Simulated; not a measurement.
# Bilayer MgCl2: surface electronic structure, part 2 of 2

Aim: the bands that angle-resolved photoemission would see on bilayer MgCl2, and the vacuum level.

DFT, PBEsol, plane-wave PAW, default files, scalar-relativistic.

So far, gap on the k-mesh (eV): step 2 (relaxing the atoms) 5.04.

## (3) Layer-resolved bands, DOS and potential

The main run: bands along the zone's path, each state's share in the top and middle regions, the DOS and the planar potential.

Contents of input.yaml:

```yaml
crystal:
  lattice:
    - [3.933483, 0.0, 0.0]
    - [0.0, 3.933483, 0.0]
    - [0.0, 0.0, 23.3262779046]
  atoms:
    - { symbol: Cl, position: [0.0, 0.5, 0.660348101] }
    - { symbol: Mg, position: [0.5, 0.5, 0.6045453828] }
    - { symbol: Cl, position: [0.5, 0.0, 0.5492981956] }
    - { symbol: Cl, position: [0.0, 0.5, 0.4507018044] }
    - { symbol: Mg, position: [0.5, 0.5, 0.3954546172] }
    - { symbol: Cl, position: [0.5, 0.0, 0.339651899] }
kpoints:
  mp_grid: { grid: [8, 8, 1] }
scf:
  occupations: { method: fermi_dirac, width: 0.02 }
  n_extra_bands: 10
hamiltonian:
  xc: pbesol
  pseudopotentials: { kind: paw }
output:
  forces: true
  write_potential: true
  volumetric_format: []
  efg: { contact_densities: true }
  dos:
    projected: true
    de: 0.05
    e_range: [-30, 12]
    method: { smearing: { sigma: 0.12, scheme: gaussian } }
  eigenstates:
    kpoints:
      - [0.5, 0.5, 0.0]
      - [0.475, 0.475, 0.0]
      - [0.45, 0.45, 0.0]
      - [0.425, 0.425, 0.0]
      - [0.4, 0.4, 0.0]
      - [0.375, 0.375, 0.0]
      # [... 40 more points ...]
      - [0.5, 0.42857143, 0.0]
      - [0.5, 0.46428571, 0.0]
    e_range: [-8.0, 6.0]
    unfold:
      supercell_matrix: [[1, 0, 0], [0, 1, 0], [0, 0, 1]]
      layers:
        axis: 3
        edges: [0.168171, 0.423078, 0.423178, 0.576822, 0.576922, 0.831828]
```

The run is started by

```sh
> dft run input.yaml --threads 4 --pin off --max-ram 10240MiB --backend cpu --events-out ev --progress --plain --runs-dir out
```

Numbers of over 12 decimals in the logs are rounded to 6 here.

What it wrote:

```text
[...]
Crystal: 6 atoms, lattice volume = 360.911 Å³
Basis set: ecut = 420 eV, 7093 PW (Γ), exchange–correlation on 54×54×320 points (8 copies of the dense FFT grid, shifted against one another)
Bands: 34, of which v1, the nominal top of the filled ones, is band 24 counted from 1 (23 counted from 0)
Symmetry: 8 space group operations
[...]
k-points: 15 of 64
[...]
SCF iter   1: F=—  HF=-8077.750701 eV  |F-HF|=—  |Δ(HF+E_count)|=         —  Δρ=1.88e-3  dr2=1.79e-2  ethr=1.77e-3  ⟨swp⟩=9.2  Hψ=2929  notcnv=0  defer=1
[...]
SCF iter   7: F=-8077.748738 eV  HF=-8077.748738 eV  |F-HF|=9.30e-9  |Δ(HF+E_count)|=   2.31e-7  Δρ=1.72e-6  dr2=2.24e-8  ethr=2.08e-10  ⟨swp⟩=21.2  Hψ=4272  notcnv=0
SCF 1 converged in 7 iterations: F = -8077.748738 eV  dr2 = 2.24e-8
[...]
NSCF: frozen V_eff on 48 k-points
[...]
SCF converged after 7 iterations
Free energy (F): -8077.748738 eV
[...]
Internal energy: -8077.748738 eV  (E = F + TS)
E sigma→0 (E₀):  -8077.748738 eV
Fermi energy:    -1.747992 eV
[...]
--- Forces (eV/Å), atoms counted from 1 ---
  atom   1  Cl    -0.00000000     0.00000000     0.03757051
  atom   2  Mg    -0.00000000     0.00000000     0.04678079
  atom   3  Cl    -0.00000000     0.00000000     0.00835247
  atom   4  Cl     0.00000000     0.00000000    -0.00835247
  atom   5  Mg     0.00000000     0.00000000    -0.04678079
  atom   6  Cl    -0.00000000     0.00000000    -0.03757051
  max |Σ_I F_I| component: 2.47e-27 eV/Å
--- PAW observables at the nuclei: V_zz in 10²¹ V/m², potentials from the cell's mean, atoms counted from 1 ---
  atom   1  Cl V_zz =    +8.041829   η = 0.8599   by run symmetry: allowed
            electrostatic potential = -1766.826542 V   contact ρ = 24016.015298 e/Å³
  atom   2  Mg V_zz =    +0.729183   η = 0.0330   by run symmetry: allowed
            electrostatic potential = -1091.305090 V   contact ρ = 7762.549899 e/Å³
  atom   3  Cl V_zz =    +7.936011   η = 0.9986   by run symmetry: allowed
            electrostatic potential = -1766.786855 V   contact ρ = 24016.181440 e/Å³
  atom   4  Cl V_zz =    +7.936011   η = 0.9986   by run symmetry: allowed
            electrostatic potential = -1766.786855 V   contact ρ = 24016.181440 e/Å³
  atom   5  Mg V_zz =    +0.729183   η = 0.0330   by run symmetry: allowed
            electrostatic potential = -1091.305090 V   contact ρ = 7762.549899 e/Å³
  atom   6  Cl V_zz =    +8.041829   η = 0.8599   by run symmetry: allowed
            electrostatic potential = -1766.826542 V   contact ρ = 24016.015298 e/Å³
--- Band table (eV; the first three rows and the last of 15) ---
  k-point 0: bands = [... 20 lower, -4.4383, -4.4383, -4.3141, -4.3141, 0.7466, 1.5028, 2.1407, 2.3295, ... 6 higher]
  k-point 1: bands = [... 20 lower, -4.4496, -4.4214, -4.4022, -4.3138, 1.0729, 1.7233, 2.3486, 2.5798, ... 6 higher]
  k-point 2: bands = [... 20 lower, -4.6180, -4.4027, -4.3828, -4.3131, 1.7788, 2.0842, 2.8997, 3.2570, ... 6 higher]
  k-point 14: bands = [... 20 lower, -5.1618, -5.1618, -4.9085, -4.4648, 2.4128, 2.4128, 3.2349, 3.2349, ... 6 higher]
```

Wall time 11 s (4 threads of Intel Xeon Platinum 8488C (Sapphire Rapids), shared host); peak memory 0.89 GiB; 43 s of CPU time.

In the SCF lines HF is the Harris–Foulkes energy and dr2 the Hartree energy of the density residual, in eV; the loop may stop once dr2 is under the threshold and the program's other checks hold. Hψ counts applications of the Hamiltonian.

This step gave:

| Item | Value |
| --- | --- |
| free energy | -8077.7487 eV |
| Fermi energy | -1.748 eV |
| zero of energy | valence-band maximum |
| share of occupied states in no projected shell | 0.0084 of the occupied states in the window |

A(k,E), total over k along the path and E. Zero: valence-band maximum.

Ten even steps from '0' (0.0 eV⁻¹) to '9' (6.3 eV⁻¹), each cell a mean:
```
444454331123332113310002654444
223432333310001331012222134322
331000122234443223422210000133
000000002222222221000000000000
000000000122112100000000000000
000000000000100000000000000000
000000000000000000000000000000
000000000000000000000000000000
000000000000000000000000000000
000000000000000000000000000000
000000000000000000000000000000
000000000000000000000000000000
000000000000000000000000000000
223345677899999888776666543322
788776665544444556666667889987
998887777789998777777777656789
444444457765555543333333455444
222334431000000134332222222222
332210000000000000122222222233
000000000000000000000000000000
000000000000000000000000000000
000000000000000000000000000000
```
Columns: k along the path (Å⁻¹) from 0 to 2.73; rows upwards: E (eV) from -5.16 to 8.00.

A(k,E), top over k along the path and E. Zero: valence-band maximum.

Values in eV⁻¹, 12 rows by 16 columns, each cell a mean:
```
0.65 0.83 0.89 0.70 0.50 0.37 0.45 0.40 0.49 0.73 0.33 0.19 0.45 0.92 0.85 0.65
0.50 0.28 0.07 0.23 0.57 0.65 0.56 0.65 0.54 0.32 0.23 0.18 0.09 0.05 0.26 0.50
0.02 0.02 0.01 0.01 0.07 0.31 0.48 0.36 0.15 0.02 0.01 0.01 0.01 0.01 0.02 0.02
0.01 0.01 0.01 0.01 0.01 0.02 0.03 0.03 0.01 0.01 0.01 0.01 0.01 0.01 0.01 0.01
0.01 0.01 0.01 0.01 0.01 0.01 0.01 0.01 0.01 0.01 0.01 0.01 0.01 0.01 0.01 0.01
0.01 0.01 0.01 0.02 0.02 0.02 0.02 0.02 0.02 0.02 0.02 0.02 0.02 0.02 0.01 0.01
0.04 0.04 0.05 0.05 0.06 0.07 0.08 0.08 0.09 0.09 0.09 0.09 0.07 0.05 0.04 0.04
0.69 0.78 0.97 1.18 1.24 1.24 1.22 1.25 1.31 1.33 1.40 1.42 1.38 1.18 0.80 0.69
1.62 1.53 1.35 1.18 1.23 1.39 1.49 1.41 1.13 0.87 0.70 0.65 0.74 1.07 1.50 1.62
0.59 0.65 0.69 0.65 0.55 0.37 0.28 0.34 0.56 0.77 0.83 0.80 0.81 0.72 0.65 0.59
0.18 0.13 0.05 0.03 0.03 0.02 0.02 0.02 0.03 0.05 0.10 0.15 0.11 0.09 0.13 0.18
0.01 0.01 0.01 0.01 0.01 0.01 0.01 0.01 0.01 0.01 0.01 0.01 0.01 0.01 0.01 0.02
```
Columns: k along the path (Å⁻¹) from 0 to 2.73; rows upwards: E (eV) from -5.16 to 8.00.

A(k,E), middle over k along the path and E. Zero: valence-band maximum.

Ten even steps from '0' (0.01 eV⁻¹) to '9' (2.79 eV⁻¹), each cell a mean:
```
333333331000000012200002443333
112322224310001221011122123311
321000121234443212322210000123
000000001101111121000000000000
000000000011111100000000000000
000000000000100000000000000000
000000000000000000000000000000
000000000000000000000000000000
000000000000000000000000000000
000000000000000000000000000000
000000000000000000000000000000
000000000000000000000000000000
000000000000000000000000000000
333456778899999988777776544333
455443344433333444455555666654
998887765568887666666666556799
444333457775555543333333455444
112235531100000134321111111111
333210000000000000123333333333
000000000000000000000000000000
000000000000000000000000000000
000000000000000000000000000000
```
Columns: k along the path (Å⁻¹) from 0 to 2.73; rows upwards: E (eV) from -5.16 to 8.00.

Peaks of A(k,E) at the labelled points: for each region the eleven nearest the zero at most, each over 6 % of that point's highest, and the highest may be left out; weight and spread sum the levels within three half widths or 0.3 eV, so near peaks share levels. Peaks of the spectral function, the first 40 of 88 rows:

```csv
point,weight on,E (eV),A (1/eV),weight near the peak,rms spread of levels (eV)
M,total,-3.14,3.495,1,0
M,total,-2.78,3.536,1,0
M,total,-1.98,3.825,1,0
M,total,-1.58,7.196,2,0.006
M,total,-1.1,9.678,5,0.129
M,total,-0.88,8.405,5,0.177
M,total,-0.64,4.69,3,0.119
M,total,-0.18,3.625,1,0
M,total,6.7,6.479,2,0
M,total,7.52,6.537,2,0
M,top,-3.14,0.741,0.2,0
M,top,-2.78,1.195,0.35,0
M,top,-1.98,1.299,0.359,0
M,top,-1.58,1.541,0.4,0.006
M,top,-1.12,2.546,1.661,0.137
M,top,-0.88,3.364,1.666,0.162
M,top,-0.64,1.732,1.264,0.116
M,top,-0.18,0.772,0.194,0
M,top,6.7,2.081,0.642,0
M,top,7.52,2.124,0.65,0
M,middle,-3.14,2.011,0.599,0
M,middle,-2.78,1.145,0.3,0
M,middle,-1.98,1.225,0.282,0
M,middle,-1.58,4.11,1.199,0.006
M,middle,-1.1,4.611,1.674,0.087
M,middle,-0.62,1.231,0.472,0.126
M,middle,-0.18,2.08,0.612,0
M,middle,6.7,2.314,0.715,0
M,middle,7.52,2.282,0.699,0
Γ,total,-2.02,3.893,2,0.149
Γ,total,-1.72,4.704,3,0.129
Γ,total,-1.44,8.907,5,0.159
Γ,total,-1.3,8.803,4,0.08
Γ,total,-0.92,4.184,1,0
Γ,total,-0.12,9.826,5,0.124
Γ,total,5.04,3.28,1,0
Γ,total,5.8,3.363,1,0
Γ,total,6.44,4.044,2,0.094
Γ,total,6.6,4.012,2,0.094
Γ,total,7.84,4.146,2,0.088
```

The DOS has structure finer than the step of the table below, so its rows give means over 1 eV, whole bins alone (the curve runs from -14.9 to 9.27 eV). Peaks (eV: height): total -12.6: 21.8, -1.4: 15.2, -0.8: 12.4, -0.1: 17.9; Cl 3p -1.9: 7.06, -1.4: 14.8, -0.8: 12.2, -0.1: 17.7; Cl 3s -12.6: 21.3; Mg 3s 6.4: 1.31, 7.0: 1.74, 7.8: 0.905, 8.7: 1.07; Mg 3p* 7.7: 4.31, 8.2: 6.71, 8.6: 6.52, 9.2: 6.73.

* holds the states left over by the projection beside any projected weight of its own. The DOS by E, zero at the valence-band maximum; means over each step; values in states/eV/cell:

```csv
E (eV),total,Cl 3p,Cl 3s,Mg 3s,Mg 3p*
-14,3.6e-5,0,2.9e-5,6.2e-6,0
-13,7.23,0.0234,6.85,0.351,4.6e-4
-12,0.767,0.00217,0.758,0.00502,6.1e-5
-11,0,0,0,0,0
-10,0,0,0,0,0
-9,0,0,0,0,0
-8,0,0,0,0,0
-7,0,0,0,0,0
-6,0,0,0,0,0
-5,0,0,0,0,0
-4,0,0,0,2.1e-6,0
-3,2.40,1.98,0.0310,0.371,0.0217
-2,5.46,5.11,0.0545,0.208,0.0816
-1,9.81,9.62,0.0276,0.0334,0.129
0,6.33,6.28,0.00562,0.00492,0.0382
1,0,0,0,0,0
2,0,0,0,0,0
3,0,0,0,0,0
4,0,0,0,0,0
5,0.150,0.0146,0.0219,0.106,0.00769
6,0.982,0.118,0.0871,0.586,0.192
7,3.51,0.254,0.0986,1.09,2.07
8,5.17,0.175,0.0271,0.508,4.46
```

Sums over each group's atoms; a table of it gives point samples, which can step over narrow peaks. Table of DOS of the group by E, zero at the valence-band maximum; 7 of 8 lines; values in states/eV:

```csv
E (eV),other layers: Cl 3p,layer 1: Cl 3p,layer 3: Cl 3p,other layers: Cl 3s,layer 1: Cl 3s,layer 3: Cl 3s,layer 2: Mg 3s
-4,0,0,0,0,0,0,0
-2,2.58,0.980,1.60,0.0313,0.0167,0.0146,0.102
0,5.11,2.22,2.90,0.00323,4.9e-4,0.00274,0.00230
2,0,0,0,0,0,0,0
4,0,0,0,0,0,0,0
6,0.0455,0.0189,0.0266,0.0350,0.0190,0.0160,0.225
8,0.0650,0.0314,0.0336,0.0107,0.00540,0.00534,0.191
```

This run's widths, added to any smearing of the DOS itself: Gaussian 0.3 eV, Lorentzian 0.2 eV. Intensity against binding energy, zero at the valence-band maximum; values in % of the maximum within 13 eV:

```csv
binding energy (eV),21.2 eV,40.8 eV,250 eV,1486.7 eV,8047.8 eV
-1,2.66,1.60,2.42,0.776,0.187
0,75.9,44.6,68.5,21.7,4.87
1,85.6,52.0,77.8,24.5,5.64
2,50.6,30.8,46.4,15.2,3.91
3,20.6,13.4,19.3,6.59,1.90
4,1.36,0.885,1.29,0.444,0.139
5,0.594,0.407,0.584,0.216,0.0836
6,0.347,0.265,0.370,0.154,0.0769
7,0.231,0.212,0.282,0.139,0.0876
8,0.165,0.205,0.255,0.153,0.116
9,0.124,0.244,0.282,0.205,0.177
10,0.0970,0.377,0.407,0.347,0.325
11,0.0778,0.869,0.892,0.845,0.827
12,-,6.34,6.33,6.29,6.27
13,-,47.4,48.0,48.3,48.2
14,-,1.52,1.54,1.52,1.51
```

Maxima picked by a test of local sharpness, so broad peaks and shoulders can be missing; peaks within 0.45 eV of a curve's cut are left out. Valence peaks, by row:

```csv
photon energy (eV),binding energy (eV),height (% of the maximum within 13 eV),main shell,its share (%)
21.2,2.608,34.19,Cl 3p,99.29
21.2,1.408,100,Cl 3p,99.94
21.2,0.8077,90.77,Cl 3p,99.97
21.2,0.1577,96.52,Cl 3p,99.99
40.8,12.66,100,Cl 3s,98.33
40.8,2.608,22.76,Cl 3p,87.84
40.8,1.408,60.31,Cl 3p,98.26
40.8,0.8077,55.6,Cl 3p,98.97
40.8,0.1577,56.68,Cl 3p,99.51
250,12.66,100,Cl 3s,99.01
250,2.608,32.17,Cl 3p,95.28
250,1.408,90.92,Cl 3p,99.32
250,0.8077,82.55,Cl 3p,99.58
250,0.1577,87.21,Cl 3p,99.82
1487,12.66,100,Cl 3s,99.41
1487,2.608,10.93,Cl 3p,88.27
1487,1.408,28.88,Cl 3p,98.25
1487,0.8077,25.93,Cl 3p,98.9
1487,0.1577,27.61,Cl 3p,99.54
8048,12.66,100,Cl 3s,99.64
8048,1.408,6.74,Cl 3p,93.12
8048,0.1577,6.2,Cl 3p,98.11
```

The planar mean, electrostatic potential oscillates, so the rows of the table below give means over windows of 1 Å about each position, cut where the curve ends. Its maxima inside the range that stand out by 2 % of the span (Å: eV): 8.6: 0.573, 9.8: 0.404, 11.7: 6.89, 13.6: 0.404, 14.7: 0.573. Its minima: 8.0: -1.10, 9.2: -2.33, 10.4: -1.12, 13.0: -1.12, 14.1: -2.33, 15.3: -1.10.

From the valence-band maximum. Table of planar mean, electrostatic potential by z; means over each step:

```csv
z (Å),"planar mean, electrostatic potential (eV)"
0,8.05
1,8.05
2,8.05
3,8.05
4,8.05
5,8.04
6,7.97
7,5.96
8,-0.230
9,-1.02
10,-0.412
11,2.75
12,5.02
13,-0.398
14,-1.17
15,-0.339
16,3.67
17,7.83
18,8.04
19,8.05
20,8.05
21,8.05
22,8.05
23,8.05
```

The intensity has structure finer than the step of the table below, so its rows give means over 1 eV, whole bins alone (the curve runs from -14.9 to 1.47 eV). Peaks (eV: height): Cl K-beta -1.2: 99.9; Cl K-beta, E along x -1.4: 98.6, -0.2: 93.7; Cl K-beta, E along y -1.4: 98.6, -0.2: 93.7; Cl K-beta, E along z -0.8: 139; Cl L2,3 -12.6: 97.8.

Shapes are the site's partial DOS without matrix elements, which overweights lines from ligand s bands. Table of intensity by emission energy less the core level's binding energy, zero at the valence-band maximum; means over each step; values in % of the unpolarised maximum:

```csv
emission energy less the core level's binding energy (eV),Cl K-beta,"Cl K-beta, E along x","Cl K-beta, E along y","Cl K-beta, E along z","Cl L2,3","Mg L2,3"
-14,0.211,0.196,0.196,0.240,0.706,0.0850
-13,0.394,0.282,0.282,0.616,45.4,47.8
-12,0.346,0.291,0.291,0.457,11.7,2.28
-11,0.332,0.327,0.327,0.342,0.326,0.00280
-10,0.403,0.405,0.405,0.399,0.118,0.00127
-9,0.513,0.519,0.519,0.500,0.0615,8.8e-4
-8,0.680,0.692,0.692,0.656,0.0379,8.1e-4
-7,0.951,0.974,0.974,0.905,0.0259,9.4e-4
-6,1.44,1.49,1.49,1.34,0.0192,0.00137
-5,2.48,2.61,2.61,2.21,0.0155,0.00265
-4,5.91,6.56,6.56,4.63,0.0160,0.0413
-3,26.8,31.6,31.6,17.2,0.243,50.7
-2,65.6,67.1,67.1,62.6,0.421,30.9
-1,97.8,86.3,86.3,121,0.213,4.76
0,67.3,70.8,70.8,60.5,0.0538,0.710
```

Sums over each group's atoms; left-over states aren't shared out by site. Site centres, by row:

```csv
group,element,shell,occupied states,centre of occupied part (eV),centre up to the window's top (eV)
layer 1,Cl,3s,1.931,-12.51,-11.91
layer 1,Cl,3p,5.755,-1.103,-0.8507
layer 2,Mg,3s,0.4868,-6.261,3.503
layer 3,Cl,3s,1.931,-12.57,-11.97
layer 3,Cl,3p,5.754,-1.195,-0.9442
other layers,Cl,3s,3.861,-12.54,-11.94
other layers,Cl,3p,11.51,-1.149,-0.8974
other layers,Mg,3s,0.4868,-6.261,3.503
```

Recipe: projected DOS times atomic cross section and asymmetry factor (unpolarised light, 54.7° from the beam), occupied states only, Fermi edge at 300 K, a Lorentzian width of 0.2 eV growing by 0 eV per eV of binding energy, and a resolution of 0.3 eV. Each atom is damped by exp[−depth/(λ cos θ)], θ = 0° from the normal, λ from the universal curve. Curves are cut 10 eV under the photon energy, above any shell that the free atom's threshold puts out of reach, or at the lower edge of the window: 11.2 eV at 21.2 eV, 15 eV at 40.8 eV, 15 eV at 250 eV, 15 eV at 1486.7 eV and 15 eV at 8047.8 eV. A star in tables and legends marks shells that hold the states left over by the projection (0.8 % of the filled ones), a stand-in for orbitals that the files don't project on. Matrix elements of the solid and inelastic losses aren't modelled, nor non-dipole terms, which matter above 3 keV.

How the area divides among the shells (%):

```csv
shell,21.2 eV,40.8 eV,250 eV,1486.7 eV,8047.8 eV
Cl 3s,0.0,33.4,25.4,51.9,82.4
Cl 3p,99.9,64.5,73.9,47.2,16.5
Mg 3s,0.1,1.8,0.6,0.9,1.0
```

Regions along c: top from 13.5 to 19.4 Å, middle from 9.9 to 13.5 Å.

States with weight above 0.08 nearest the zero at M of the zone, within the window kept, -3.1 to 8.1 eV (levels that the program groups as degenerate share a row):

```csv
E (eV),"weight, total","weight, top","weight, middle"
-3.14,1.00,0.20,0.60
-2.77,1.00,0.35,0.30
-1.99,1.00,0.36,0.28
-1.58,1.00,0.17,0.65
-1.57,1.00,0.23,0.55
-1.19,1.00,0.37,0.26
-1.09,2.00,0.40,1.19
-0.87,2.00,0.89,0.22
-0.62,1.00,0.37,0.25
-0.17,1.00,0.19,0.61
```

States with weight above 0.08 nearest the zero at Γ of the zone, within the window kept, -3.1 to 8.1 eV (levels that the program groups as degenerate share a row):

```csv
E (eV),"weight, total","weight, top","weight, middle"
-2.02,1.00,0.26,0.48
-1.72,1.00,0.36,0.27
-1.45,2.00,0.23,1.53
-1.29,2.00,0.89,0.23
-0.92,1.00,0.39,0.23
-0.36,1.00,0.29,0.42
-0.15,2.00,0.54,0.91
-0.02,2.00,0.56,0.89
5.04,1.00,0.30,0.39
5.79,1.00,0.44,0.12
```

States with weight above 0.08 nearest the zero at X of the zone, within the window kept, -3.1 to 8.1 eV (levels that the program groups as degenerate share a row):

```csv
E (eV),"weight, total","weight, top","weight, middle"
-2.02,1.00,0.17,0.56
-1.47,1.00,0.31,0.24
-1.24,1.00,0.12,0.88
-1.15,1.00,0.00,0.00
-0.95,1.00,0.18,0.29
-0.67,1.00,0.42,0.24
-0.62,1.00,0.19,0.45
-0.14,1.00,0.21,0.55
-0.07,1.00,0.01,0.89
0.00,1.00,0.99,0.01
```

The largest force component on a free atom is 0.047 eV/Å, a little over the usual target of 0.03 eV/Å.

## (4) What came out

- ionisation potential: 8.05 eV
- electron affinity (Kohn–Sham): 3.01 eV

What this shows: The valence top of bilayer MgCl2 lies 8.05 eV below the vacuum and the lowest empty level 3.01 eV. The gap on the path is nearly direct (the least direct gap, at Γ, is within 0.03 eV). At 21.2 eV the valence spectrum has its highest listed peaks within 10.8 eV at 0.2 eV (Cl 3p), 0.8 eV (Cl 3p), 1.4 eV (Cl 3p) and 2.6 eV (Cl 3p). At 1486.7 eV the valence spectrum has its highest listed peaks within 13 eV at 0.2 eV (Cl 3p), 0.8 eV (Cl 3p), 1.4 eV (Cl 3p) and 12.7 eV (Cl 3s). The shell named is the one with most of the intensity, cross sections included, not always the one with most states there. In the main run, from 1486.7 eV towards hard X-rays the Cl 3s share grows by 31 points, as its cross section falls more slowly with photon energy than those of the shells it gains on. The structure comes from a computed Materials Project entry, not from a measurement. The in-plane lattice is the parent's, not this functional's own, and band edges are sensitive to such strain. The affinity uses the Kohn–Sham gap, which is too small, so the true affinity is lower and the true ionisation potential usually higher.

[Logs are printed without paths, hosts, clocks, repeated set-up lines and the standing remarks that a program may print on its own settings, such as how far it seeks lower states.]

[Hosts, paths, dates, database ids (printed as entryN), source tags and the programs' standing remarks are cut or masked in the printed files.]

[Maps of the electrostatic potential energy from the program leave out the sawtooth potential of an applied field or a dipole correction, so their vacuum need not be flat; work functions include it.]
